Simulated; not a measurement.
## Os (P6_3/mmc, 2 atoms in the cell): energy less the reference against strain, fitted and tested on a withheld row

System: Os (P6_3/mmc, 2 atoms in the cell), 2 Os in the cell. From the study “Os (P6_3/mmc, 2 atoms in the cell) under uniaxial strain along c”.

Method: DFT PBEsol, scalar-relativistic, plane waves, PAW; PAW set soft_1. Settings shared by all rows: cutoff 420 eV. Spin-orbit coupling is left out, which can matter for the heavy elements here. The PAW files were made for PBE; the program adapts parts of them to the functional of the run, but their partial waves stay those of PBE, an approximation that was not tested in this session. Only the zone centre was solved, so an instability at another wavevector cannot show here.

Stress is positive in compression; energies are extrapolated to zero smearing, and E0 is that at rest; the edges not held and the atoms are relaxed in each cell; all runs use 18×18×12 k points and Methfessel-Paxton smearing of 0.2 eV.

The table, with one value held back:

| strain (%) | energy less the reference (meV/atom) |
| --- | --- |
| -4 | 55.93 |
| -3 | 30.87 |
| -2 | 13.55 |
| -1 | 3.38 |
| 0 | 0.00 |
| 1 | 3.22 |
| 2 | ? |
| 3 | 28.72 |
| 4 | 50.30 |

What energy less the reference should the row at strain = 2 % hold? Fit a suitable law to the other rows.

**Law.** Counted from rest, the energy starts with the square of the strain, and a cubic term holds the first anharmonic part. In symbols, E = c2 x² + c3 x³, x in %, with energy less the reference in meV/atom.

**Fit.** Least squares on 7 rows gives c2 = 3.3171 and c3 = -0.043308.

| strain (%) | computed | fit | computed − fit |
| --- | --- | --- | --- |
| -4 | 55.93 | 55.845 | 0.085 |
| -3 | 30.87 | 31.023 | -0.153 |
| -2 | 13.55 | 13.615 | -0.065 |
| -1 | 3.38 | 3.360 | 0.020 |
| 1 | 3.22 | 3.274 | -0.054 |
| 3 | 28.72 | 28.685 | 0.035 |
| 4 | 50.30 | 50.302 | -0.002 |

The cubic term is negative, so stretching costs less than compression of the same size.

**Prediction.** At strain = 2 % the law predicts 12.922 meV/atom. The computed value is 12.88 meV/atom, 0.042 below the prediction. The row lies between fitted rows, so this is an interpolation. The miss is smaller than the rms residual of the fit, 0.075.

Wall times in the study that this comes from, which may hold more runs than are used here (PBEsol, Os, 2 atoms, cutoff 420 eV), all on 4 threads of Arm Neoverse V2, shared host:

| run | k-mesh | runs | wall time |
| --- | --- | --- | --- |
| cell relaxation | 18×18×10 | 1 | 6.8 s |
| cell relaxation | 18×18×12 | 9 | 5.7 to 16 s each |
| DFPT phonons | 18×18×12 | 9 | 19 to 20 s each |

[Hosts, paths, dates, database ids (printed as entryN), source tags and the programs' standing remarks are cut or masked in the printed files.]
